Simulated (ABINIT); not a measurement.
# Mg2Si (Fm-3m): G0W0 with ABINIT, start to end

How does a plane-wave GW calculation on Mg2Si (Fm-3m) run from the first input to the gap?

Main program and level: ABINIT 10.8.3; PBEsol and many-body steps on it, plane waves.

### 1. The starting structure

Symmetry: Fm-3m, No. 225, cubic system. Conventional cell: a = 6.350 Å, b = 6.350 Å, c = 6.350 Å, α = 90.00°, β = 90.00°, γ = 90.00°. Mg has 4 Si at 2.75 Å nearest. Nearest to Si lie 8 Mg at 2.75 Å. Farther neighbours are not listed.

The cell and positions come from the Crystallography Open Database and are kept as given unless a step says otherwise.

### 2. Ground state

This step: ABINIT 10.8.3; DFT, PBEsol, plane waves, norm-conserving pseudopotentials.

The ground-state density comes first.

run.abi reads:

```
acell 3*1.0 Angstrom
rprim 
  -0.000000000000 3.175000000000 3.175000000000
  3.175000000000 -0.000000000000 3.175000000000
  3.175000000000 3.175000000000 -0.000000000000
ntypat 2
znucl 12 14
natom 3
typat 1 1 2
xred 
  0.250000000000 0.250000000000 0.250000000000
  0.750000000000 0.750000000000 0.750000000000
  0.000000000000 0.000000000000 0.000000000000
pp_dirpath "pseudos"
pseudos "Mg.upf, Si.upf"
ecut 38
ngkpt 6 6 6
nshiftk 1
shiftk 0 0 0
kptopt 1
chksymbreak 0
nband 17
occopt 1
tolvrs 1e-10
nstep 60
prtwf 0
indata_prefix "in"
outdata_prefix "out"
tmpdata_prefix "tmp"
```

Started as:

```sh
OMP_NUM_THREADS=1 mpirun -n 4 abinit run.abi > log
```

Numbers of over 12 decimals in the logs are rounded to 6 here.

Log:

```text
.Version 10.8.3 of ABINIT. v10.8.2 released Aug 2026.

 Symmetries : space group Fm -3 m (#225); Bravais cF (face-center cubic)
================================================================================
 Values of the parameters that define the memory need of the present run
     intxc =       0    ionmov =       0      iscf =       7    lmnmax =       6
     lnmax =       6     mgfft =      48  mpssoang =       3    mqgrid =    3001
     natom =       3  nloc_mem =       1    nspden =       1   nspinor =       1
    nsppol =       1      nsym =      48    n1xccc =    2501    ntypat =       2
    occopt =       1   xclevel =       2
-    mband =          17        mffmem =           1         mkmem =           4
       mpw =        4852          nfft =      110592          nkpt =          16
================================================================================
  Rough estimation (10% accuracy) of disk space for files :
================================================================================

--------------------------------------------------------------------------------
------------- Echo of variables that govern the present computation ------------
--------------------------------------------------------------------------------
 -outvars: echo values of preprocessed input variables --------
            acell      1.8897261259E+00  1.8897261259E+00  1.8897261259E+00 Bohr

      chksymbreak           0
             ecut      3.80000000E+01 Hartree
-          fftalg         312

              ixc     -116133
              kpt      0.00000000E+00  0.00000000E+00  0.00000000E+00
                       1.66666667E-01  0.00000000E+00  0.00000000E+00
                       3.33333333E-01  0.00000000E+00  0.00000000E+00
                       5.00000000E-01  0.00000000E+00  0.00000000E+00
                       1.66666667E-01  1.66666667E-01  0.00000000E+00
                       3.33333333E-01  1.66666667E-01  0.00000000E+00
                       5.00000000E-01  1.66666667E-01  0.00000000E+00
                      -3.33333333E-01  1.66666667E-01  0.00000000E+00
                      -1.66666667E-01  1.66666667E-01  0.00000000E+00
   [... 5 further rows ...]
                      -3.33333333E-01  3.33333333E-01  1.66666667E-01
                      -3.33333333E-01  5.00000000E-01  1.66666667E-01
         kptrlatt        6    0    0      0    6    0      0    0    6
          kptrlen      5.09106738E+01
P           mkmem           4
            natom           3
            nband          17
            ngfft          48      48      48
             nkpt          16
            nstep          60
             nsym          48
           ntypat           2
              occ      2.000000  2.000000  2.000000  2.000000  2.000000  2.000000
                       2.000000  2.000000  2.000000  2.000000  2.000000  2.000000
                       0.000000  0.000000  0.000000  0.000000  0.000000
            prtwf           0
            rprim     -0.0000000000E+00  3.1750000000E+00  3.1750000000E+00
[...]
spgroup         225

           tolvrs      1.00000000E-10

             xred      2.5000000000E-01  2.5000000000E-01  2.5000000000E-01
[...]
znucl       12.00000   14.00000

================================================================================

 chkinp: Checking input parameters for consistency.

================================================================================
== DATASET  1 ==================================================================
-   mpi_nproc: 4, omp_nthreads: 1 (-1 if OMP is not activated)

--- !DatasetInfo
iteration_state: {dtset: 1, }
dimensions: {natom: 3, nkpt: 16, mband: 17, nsppol: 1, nspinor: 1, nspden: 1, mpw: 4852, }
cutoff_energies: {ecut:  38.0, pawecutdg:  -1.0, }
electrons: {nelect:   2.40000000E+01, charge:   0.00000000E+00, occopt:   1.00000000E+00, tsmear:   1.00000000E-02, }

 Real(R)+Recip(G) space primitive vectors, cartesian coordinates (Bohr,Bohr^-1):
 R(1)=  0.0000000  5.9998804  5.9998804  G(1)= -0.0833350  0.0833350  0.0833350
 R(2)=  5.9998804  0.0000000  5.9998804  G(2)=  0.0833350 -0.0833350  0.0833350
 R(3)=  5.9998804  5.9998804  0.0000000  G(3)=  0.0833350  0.0833350 -0.0833350
 Unit cell volume ucvol=  4.3197418E+02 bohr^3
 Angles (23,13,12)=  6.00000000E+01  6.00000000E+01  6.00000000E+01 degrees

 getcut: wavevector=  0.0000  0.0000  0.0000  ngfft=  48  48  48
         ecut(hartree)=     38.000   => boxcut(ratio)=   2.03858

--- Pseudopotential description ------------------------------------------------
- Mg Generated using ONCVPSP code by D. R. Hamann
- 12.00000  10.00000  180301                  znucl, zion, pspdat
12 -116133 1 -1 1510                          pspcod,pspxc,lmax,lloc,mmax
     nproj     2     2     0
  pspatm : epsatm=    9.18226799
         --- l  ekb(1:nproj) -->
[...]
pspatm: atomic psp has been read  and splines computed

- Si Generated using ONCVPSP code by D. R. Hamann
- 14.00000   4.00000  180301                  znucl, zion, pspdat
12 -116133 2 -1 1510                          pspcod,pspxc,lmax,lloc,mmax
     nproj     2     2     2
  pspatm : epsatm=    7.86468660
         --- l  ekb(1:nproj) -->
[...]
pspatm: atomic psp has been read  and splines computed

   6.29501342E+02                                ecore*ucvol(ha*bohr**3)
--------------------------------------------------------------------------------

_setup2: Arith. and geom. avg. npw (full set) are    4834.755    4834.745

================================================================================

--- !BeginCycle
iteration_state: {dtset: 1, }
solver: {iscf: 7, nstep: 60, nline: 4, wfoptalg: 0, }
tolerances: {tolvrs: 1.00E-10, }

     iter   Etot(hartree)      deltaE(h)  residm     vres2
 ETOT  1  -122.77397533372    -1.228E+02 2.413E-01 2.122E+02
 ETOT  2  -122.85838975783    -8.441E-02 4.897E-03 2.329E+00
 ETOT  3  -122.85865487314    -2.651E-04 7.822E-04 8.411E-02
 ETOT  4  -122.85866295869    -8.086E-06 3.728E-04 1.110E-02
 ETOT  5  -122.85866437765    -1.419E-06 8.233E-05 1.170E-03
 ETOT  6  -122.85866445034    -7.269E-08 2.176E-04 2.777E-05
 ETOT  7  -122.85866445167    -1.332E-09 3.638E-05 1.028E-07
 ETOT  8  -122.85866445170    -2.555E-11 8.426E-05 1.902E-09
 ETOT  9  -122.85866445169     7.262E-12 1.404E-05 2.258E-12

 At SCF step    9       vres2   =  2.26E-12 < tolvrs=  1.00E-10 =>converged.

 Cartesian components of stress tensor (hartree/bohr^3)
  sigma(1 1)=  4.11176041E-05  sigma(3 2)=  0.00000000E+00
  sigma(2 2)=  4.11176041E-05  sigma(3 1)=  0.00000000E+00
  sigma(3 3)=  4.11176041E-05  sigma(2 1)=  0.00000000E+00

--- !ResultsGS
iteration_state: {dtset: 1, }
comment   : Summary of ground state results
lattice_vectors:
- [ -0.0000000,   5.9998804,   5.9998804, ]
- [  5.9998804,  -0.0000000,   5.9998804, ]
- [  5.9998804,   5.9998804,  -0.0000000, ]
lattice_lengths: [   8.48511,    8.48511,    8.48511, ]
lattice_angles: [ 60.000,  60.000,  60.000, ] # degrees, (23, 13, 12)
lattice_volume:   4.3197418E+02
convergence: {deltae:  7.262E-12, res2:  2.258E-12, residm:  1.404E-05, diffor: null, }
etotal    :  -1.22858664E+02
entropy   :   0.00000000E+00
fermie    :   1.53005412E-01
cartesian_stress_tensor: # hartree/bohr^3
- [  4.11176041E-05,   0.00000000E+00,   0.00000000E+00, ]
- [  0.00000000E+00,   4.11176041E-05,   0.00000000E+00, ]
- [  0.00000000E+00,   0.00000000E+00,   4.11176041E-05, ]
pressure_GPa:  -1.2097E+00
xred      :
- [  2.5000E-01,   2.5000E-01,   2.5000E-01, Mg]
- [  7.5000E-01,   7.5000E-01,   7.5000E-01, Mg]
- [  0.0000E+00,   0.0000E+00,   0.0000E+00, Si]
cartesian_forces: # hartree/bohr
- [ -3.50611833E-31,  -4.67482444E-31,   8.18094276E-31, ]
- [  7.01223665E-31,  -1.16870611E-31,  -9.34964887E-31, ]
- [ -3.50611833E-31,   5.84353055E-31,   1.16870611E-31, ]
force_length_stats: {min:   6.91415858E-31, max:   1.17453510E-30, mean:   9.57103324E-31, }

 Integrated electronic density in atomic spheres:
 ------------------------------------------------
 Atom  Sphere_radius  Integrated_density
[...]
2        2.00000          8.29914757
    3        2.00000          1.73630171
================================================================================

 ----iterations are completed or convergence reached----

 Mean square residual over all n,k,spin=   11.201E-08; max=  14.041E-06
 reduced coordinates (array xred) for    3 atoms
       0.250000000000      0.250000000000      0.250000000000
       0.750000000000      0.750000000000      0.750000000000
       0.000000000000      0.000000000000      0.000000000000
 rms dE/dt=  4.4348E-30; max dE/dt=  1.0518E-29; dE/dt below (all hartree)
    1       0.000000000000     -0.000000000000      0.000000000000
    2       0.000000000000      0.000000000000     -0.000000000000
    3       0.000000000000      0.000000000000      0.000000000000

 cartesian coordinates (angstrom) at end:
    1      1.587500     1.587500     1.587500
    2      4.762500     4.762500     4.762500
    3      0.000000     0.000000     0.000000

 cartesian forces (hartree/bohr) at end:
    1     -0.000000    -0.000000     0.000000
    2      0.000000    -0.000000    -0.000000
    3     -0.000000     0.000000     0.000000
 frms,max,avg= 5.6453868E-31 9.3496489E-31   0.000E+00  0.000E+00  0.000E+00 h/b

 cartesian forces (eV/Angstrom) at end:
    1     -0.000000    -0.000000     0.000000
    2      0.000000    -0.000000    -0.000000
    3     -0.000000     0.000000     0.000000
 frms,max,avg= 2.9029746E-29 4.8077828E-29   0.000E+00  0.000E+00  0.000E+00 e/A
 length scales=  1.889726125908  1.889726125908  1.889726125908 bohr
              =  1.000000000000  1.000000000000  1.000000000000 angstroms
 prteigrs : about to open file out_EIG
 Fermi (or HOMO) energy (hartree) =   0.15301   Average Vxc (hartree)=  -0.33074
 Eigenvalues (hartree) for nkpt=  16  k points:
 kpt#   1, nband= 17, wtk=  0.00463, kpt=  0.0000  0.0000  0.0000 (reduced coord)
  -2.62712   -2.62700   -1.41310   -1.41310   -1.41310   -1.41256   -1.41256   -1.41256
  -0.18248    0.15301    0.15301    0.15301    0.21891    0.24613    0.24613    0.24613
   0.36072
 prteigrs : prtvol=0 or 1, do not print more k-points.

--- !EnergyTerms
iteration_state     : {dtset: 1, }
comment             : Components of total free energy in Hartree
kinetic             :  6.93069324672091E+01
hartree             :  4.61385663358134E+01
xc                  : -1.71236225166951E+01
Ewald energy        : -5.56922155105873E+01
psp_core            :  1.45726613863823E+00
local_psp           : -1.31308874150975E+02
non_local_psp       : -3.56367172150950E+01
total_energy        : -1.22858664451692E+02
total_energy_eV     : -3.34315457206036E+03
band_energy         : -2.73329295076803E+01

 Cartesian components of stress tensor (hartree/bohr^3)
  sigma(1 1)=  4.11176041E-05  sigma(3 2)=  0.00000000E+00
  sigma(2 2)=  4.11176041E-05  sigma(3 1)=  0.00000000E+00
  sigma(3 3)=  4.11176041E-05  sigma(2 1)=  0.00000000E+00

-Cartesian components of stress tensor (GPa)         [Pressure= -1.2097E+00 GPa]
- sigma(1 1)=  1.20972168E+00  sigma(3 2)=  0.00000000E+00
- sigma(2 2)=  1.20972168E+00  sigma(3 1)=  0.00000000E+00
- sigma(3 3)=  1.20972168E+00  sigma(2 1)=  0.00000000E+00

== END DATASET(S) ==============================================================
================================================================================

 -outvars: echo values of variables after computation  --------
           etotal     -1.2285866445E+02
            nband          17
             nkpt          16
          spgroup         225
 [... the other variables as echoed above ...]

 Calculation completed.
```

Wall time 12 s (4 MPI ranks of Arm Neoverse V1, shared host); peak memory 0.34 GiB.

Numbers from this step:

```
total energy               : -3343.1546 eV
gap                        : 0.1200 eV
k of the valence top       : 0, 0, 0
k of the conduction bottom : 0.5, 0.5, 0
least direct gap           : 1.793 eV
pressure                   : -1.210 GPa
```

The gap is indirect, with the least direct gap 1.67 eV higher.

The cutoff was set for levels, not for stress, so the pressure can be off by some GPa.

(Part 1 of 3 ends here.)

[Paths, hosts, dates, memory and timing lines, banners, echoed tables and standing remarks are left out of the program output.]

[Logs are printed without paths, hosts, clocks, repeated set-up lines and the standing remarks that a program may print on its own settings, such as how far it seeks lower states.]

[Runs of the session that timed out or met a known fault of the program may be left out.]

[Hosts, paths, dates, database ids (printed as entryN), source tags and the programs' standing remarks are cut or masked in the printed files.]

[G0W0 gaps are taken among the corrected bands and points alone; a level outside them can change the order at an edge.]

[Where the unnamed code stands beside ABINIT at settings called matched, ABINIT's density can come from a denser mesh and the files from another edition; pairs whose starting gaps differed by over 0.03 eV were left out, so agreement reads better than it is.]
